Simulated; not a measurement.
# Collinear magnetic orders of hypothetical Gd2BF, part 2 of 2

Does hypothetical Gd2BF prefer parallel or opposed moments?

Plane-wave spin-polarised DFT; first run at PBE with U = 3.6 eV on Gd f; each input names its own settings.

So far. Step 4 (Order 1, typed as ferro ++): The run ends ferromagnetic, with moments up to 6.97 μB.

In doubt: couplings from runs with rigid moments are approximate, which bears on exchange couplings and what follows from them.

**5. Start 2: antiferro +−**

Level of this step: PBE with U = 3.6 eV on Gd f; plane-wave spin-polarised DFT, collinear, default PAW files, self-consistent single point.

Opposed moments come next; the k mesh has the same density, so that energies compare.

Contents of input.yaml:

```yaml
crystal:
  lattice:
    - [1.89892167, 1.09634294, 6.02227254]
    - [-1.89892167, 1.09634294, 6.02227254]
    - [0.0, -2.19268587, 6.02227254]
  atoms:
    - { symbol: Gd, position: [0.75632777, 0.75632777, 0.75632777], spin: 7.0 }
    - { symbol: Gd, position: [0.24367223, 0.24367223, 0.24367223], spin: -7.0 }
    - { symbol: B, position: [0.5, 0.5, 0.5] }
    - { symbol: F, position: [0.0, 0.0, 0.0] }
magnetization:
  spin_polarized: true
kpoints:
  mp_grid: { grid: [12, 12, 12] }
hamiltonian:
  xc: pbe
  hubbard:
    sites: [{ species: Gd, l: f, u_eff: 3.6 }]
    projectors: ortho-atomic
scf:
  occupations: { method: fermi_dirac, width: 0.1 }
checkpoint:
  write: ground.run
  compress: false
  write_wavefunctions: false
  write_every: 100000
```

Started as:

```bash
$ dft run input.yaml --threads 2 --pin off --max-ram 5120MiB --backend cpu --events-out ev --progress --plain --runs-dir out
```

Numbers of over 12 decimals in the logs are rounded to 6 here.

The log of the run:

```text
[...]
Crystal: 4 atoms, lattice volume = 75.226 Å³
Basis set: ecut = 420 eV, 1479 PW (Γ), FFT grids on a1−a3, a2−a3, a3
Bands: 36, of which v1, the nominal top of the filled ones, is band 23 counted from 1 (22 counted from 0)
Symmetry: 6 space group operations
[...]
k-points: 189 of 1728 (time reversal used)
[...]
Starting moments: Σ|m| = 14 μB on 2 of 4 sites
Starting magnetic order: antiferromagnet; an inversion exchanges its spin sublattices: spin-degenerate at every k-point
[...]
SCF iter   1: F=—  HF=-19675.528663 eV  |F-HF|=—  |Δ(HF+E_count)|=         —  Δρ=2.70e-1 (↑2.70e-1 ↓2.70e-1)  dr2=4.17e2  dr2_m=1.53e-1  M=0.000 μB ∫|m|=14.136 μB  β_m=0.30  ethr=3.10e-3  ⟨swp⟩=5.7  Hψ=54252  notcnv=0
[...]
SCF iter  14: F=-19630.868546 eV  HF=-19630.868546 eV  |F-HF|=1.98e-8  |Δ(HF+E_count)|=   1.33e-8  Δρ=1.85e-6 (↑1.85e-6 ↓1.55e-6)  dr2=1.15e-8  dr2_m=2.30e-10  M=0.000 μB ∫|m|=14.470 μB  ethr=6.48e-11  ⟨swp⟩=1.3  Hψ=37682  notcnv=0
SCF 1 converged in 14 iterations: F = -19630.868546 eV  dr2 = 1.15e-8
[...]
SCF converged after 14 iterations
Magnetization: 0.0000 μB (23.0000 up, 23.0000 down)
Absolute magnetization: 14.4699 μB (∫|ρ↑−ρ↓|, with the PAW one-centre terms)
[...]
Per-site moments (μB) at R_I (Å): [(6.991261, 1.071185), (-6.991257, 1.071185), (-1.0612868792843166e-6, 1.071185), (1.6180064168820705e-7, 1.124539)]
Free energy (F): -19630.868546 eV
[...]
Internal energy: -19630.803638 eV  (E = F + TS)
E sigma→0 (E₀):  -19630.836092 eV
Entropy (-TS):   -0.064909 eV (-16.227 meV/atom)
Fermi energy:    12.525482 eV
[...]
Occupation matrices written to <dir>
```

Wall time 81 s (2 threads of Arm Neoverse V2, shared host); peak memory 1.1 GiB.

Site moment by atom:

```csv
atom,site moment (μB)
Gd1,6.99
Gd2,-6.99
B3,0.00
F4,0.00
```

The run ends antiferromagnetic, with moments up to 6.99 μB, 2.69 meV an atom below the first run in free energy.

**6. Run 3 (antiferro q=(0,1/2,1/2) +−−+)**

Wavevectors q are in fractions of the reciprocal vectors of the first cell as typed.

The cell is doubled to 8 atoms to hold this order.

input.yaml, the sections that differ from step 5:

```yaml
crystal:
  lattice:
    - [1.89892167, 1.09634294, 6.02227254]
    - [-3.79784334, 2.19268588, 12.04454508]
    - [-1.89892167, -1.09634293, 12.04454508]
  atoms:
    - { symbol: Gd, position: [0.75632777, 0.0, 0.75632777], spin: 7.0 }
    - { symbol: Gd, position: [0.75632777, 0.5, 0.75632777], spin: -7.0 }
    - { symbol: Gd, position: [0.24367223, 0.0, 0.24367223], spin: -7.0 }
    - { symbol: Gd, position: [0.24367223, 0.5, 0.24367223], spin: 7.0 }
    - { symbol: B, position: [0.5, 0.0, 0.5] }
    - { symbol: B, position: [0.5, 0.5, 0.5] }
    - { symbol: F, position: [0.0, 0.0, 0.0] }
    - { symbol: F, position: [0.0, 0.5, 0.0] }
kpoints:
  mp_grid: { grid: [12, 6, 12] }
# magnetization, hamiltonian, scf, checkpoint: as in step 5
```

The log of the run:

```text
Engine: dft, aarch64-unknown-linux-gnu
Pseudopotentials: kind: paw
Pseudopotential: Gd, paw, valence charge 18, recommended cutoff 420 eV (normal), Gd.paw
Pseudopotential: B, paw, valence charge 3, recommended cutoff 420 eV (normal), B.paw
Pseudopotential: F, paw, valence charge 7, recommended cutoff 420 eV (normal), F.paw
Functional definition: PBE
  parameter kappa = 0.804
  parameter beta = 0.066725
  exchange = pbe_x(kappa = kappa, mu = beta*pi^2/3)
  correlation = pbe_c(beta = beta)
Crystal: 8 atoms, lattice volume = 150.451 Å³
[...]
SCF iter   4: F=—  HF=-39262.219920 eV  |F-HF|=—  |Δ(HF+E_count)|=    5.39e0  Δρ=1.82e-2 (↑1.82e-2 ↓1.82e-2)  dr2=3.72e0  dr2_m=3.31e-2  M=0.000 μB ∫|m|=28.633 μB  β_m=0.62  ethr=3.10e-3  ⟨swp⟩=3.7  Hψ=89845  notcnv=2  defer=13
SCF iter   5: F=—  HF=-39261.840697 eV  |F-HF|=—  |Δ(HF+E_count)|=   3.79e-1  Δρ=7.51e-3 (↑7.51e-3 ↓7.50e-3)  dr2=7.43e-1  dr2_m=1.10e-2  M=0.000 μB ∫|m|=28.811 μB  β_m=0.63  ethr=3.10e-3  ⟨swp⟩=2.7  Hψ=74194  notcnv=0  defer=2
SCF iter   6: F=—  HF=-39261.752072 eV  |F-HF|=—  |Δ(HF+E_count)|=   8.86e-2  Δρ=3.11e-3 (↑3.11e-3 ↓3.11e-3)  dr2=7.27e-2  dr2_m=1.25e-3  M=0.000 μB ∫|m|=28.941 μB  β_m=0.77  ethr=8.08e-4  ⟨swp⟩=4.3  Hψ=80801  notcnv=0  defer=12
```

Run time: 4.5 min. Hardware: 2 threads; peak memory 3.9 GiB.

Residual by cycle:

cycle, log10 residual and a bar from the least value:
```
        1        2.9 ##############################
        2        1.7 #####################
        3        1.4 ###################
        4        0.6 #############
        5       -0.1 #######
        6       -1.1
```

The run was cut off at its time limit.

After 6 cycles the residual stands at 0.073.

**7. Start 4: antiferro q=(0,1/2,1/2) +−+−**

This order needs a doubled cell of 8 atoms.

Edit input.yaml of step 6 so:

```diff
@@ -8,4 +8,4 @@
     - { symbol: Gd, position: [0.75632777, 0.5, 0.75632777], spin: -7.0 }
-    - { symbol: Gd, position: [0.24367223, 0.0, 0.24367223], spin: -7.0 }
-    - { symbol: Gd, position: [0.24367223, 0.5, 0.24367223], spin: 7.0 }
+    - { symbol: Gd, position: [0.24367223, 0.0, 0.24367223], spin: 7.0 }
+    - { symbol: Gd, position: [0.24367223, 0.5, 0.24367223], spin: -7.0 }
     - { symbol: B, position: [0.5, 0.0, 0.5] }
```

The log of the run:

```text
Engine: dft, aarch64-unknown-linux-gnu
Pseudopotentials: kind: paw
Pseudopotential: Gd, paw, valence charge 18, recommended cutoff 420 eV (normal), Gd.paw
Pseudopotential: B, paw, valence charge 3, recommended cutoff 420 eV (normal), B.paw
Pseudopotential: F, paw, valence charge 7, recommended cutoff 420 eV (normal), F.paw
Functional definition: PBE
  parameter kappa = 0.804
  parameter beta = 0.066725
  exchange = pbe_x(kappa = kappa, mu = beta*pi^2/3)
  correlation = pbe_c(beta = beta)
Crystal: 8 atoms, lattice volume = 150.451 Å³
[...]
SCF iter   4: F=—  HF=-39262.200870 eV  |F-HF|=—  |Δ(HF+E_count)|=    5.20e0  Δρ=1.87e-2 (↑1.87e-2 ↓1.86e-2)  dr2=3.70e0  dr2_m=4.69e-2  M=-0.000 μB ∫|m|=28.747 μB  β_m=0.61  ethr=3.10e-3  ⟨swp⟩=3.3  Hψ=89715  notcnv=0  defer=11
SCF iter   5: F=—  HF=-39261.867846 eV  |F-HF|=—  |Δ(HF+E_count)|=   3.33e-1  Δρ=7.75e-3 (↑7.69e-3 ↓7.75e-3)  dr2=7.50e-1  dr2_m=1.45e-2  M=-0.000 μB ∫|m|=28.993 μB  β_m=0.64  ethr=3.10e-3  ⟨swp⟩=2.6  Hψ=73392  notcnv=0
SCF iter   6: F=—  HF=-39261.790545 eV  |F-HF|=—  |Δ(HF+E_count)|=   7.73e-2  Δρ=3.11e-3 (↑3.11e-3 ↓3.11e-3)  dr2=6.66e-2  dr2_m=2.02e-3  M=-0.001 μB ∫|m|=29.220 μB  β_m=0.77  ethr=8.15e-4  ⟨swp⟩=4.6  Hψ=79810  notcnv=0  defer=35
```

The job ended after 4.5 min (2 threads; peak memory 3.9 GiB).

Residual by cycle:

cycle, log10 residual and a bar from the least value:
```
        1        2.9 ##############################
        2        1.7 #####################
        3        1.4 ###################
        4        0.6 #############
        5       -0.1 ########
        6       -1.2
```

The run was cut off at its time limit.

After 6 cycles the residual stands at 0.067.

**8. The states side by side**

Lowest of the starts tried; no proof of the ground state. Ranking, by row:

```csv
typed order,final state,order kept,energy over the lowest (meV an atom),energy (meV a magnetic atom),largest moment (μB),net moment (μB a cell),atoms
antiferro +-,antiferromagnetic,yes,0,0,6.991,0,4
ferro ++,ferromagnetic,yes,2.695,5.39,6.975,14.28,4
```

**9. Outcome**

* lowest state found: antiferromagnetic (typed antiferro +−)
* largest site moment in that state: 6.99 μB
* net moment a cell in that state: 0 μB
* next state: ferromagnetic, 5.39 meV a magnetic atom higher

What this shows: Of the runs that finished, the antiferromagnetic state from the start «antiferro +−» lies lowest, with moments up to 6.99 μB, 5.4 meV a magnetic atom below the next, a ferromagnetic state. The moments on Gd change by no more than 1 % between the orders, so they keep their size. A coupling run on the lowest state with moments reads a negative rotation (-14 meV a cell at q = (0.00, 0.00, -0.50) of its cell, a point of a coarse mesh), so another order, collinear or not, may lie lower; for orders in the ranking the self-consistent energies outweigh this reading. Not in the ranking, since the run did not finish: «antiferro q=(0,1/2,1/2) +−−+» and «antiferro q=(0,1/2,1/2) +−+−». These are free energies at a smearing of 0.1 eV. Over both relaxations the volume changed by -4.4 %. The shortest Gd–Gd distance went from 3.32 to 3.54 Å.

To bear in mind: Only free energies at a smearing of 0.1 eV are compared; with states at the Fermi level the differences shift at zero width. Only the starts of this study were tried; further patterns, canted and longer-period orders are not in the ranking. The 4f shell is half filled, so it carries no orbital moment to first order.

[Logs and program files are shortened in this print: banners, set-up blocks, solver, clock and traceback lines can be left out without a mark of their own.]

[Logs are printed without paths, hosts, clocks, repeated set-up lines and the standing remarks that a program may print on its own settings, such as how far it seeks lower states.]

[Hosts, paths, dates, database ids (printed as entryN), source tags and the programs' standing remarks are cut or masked in the printed files.]

[Where a cell is said to come from a database of computed structures, the database is the Materials Project.]
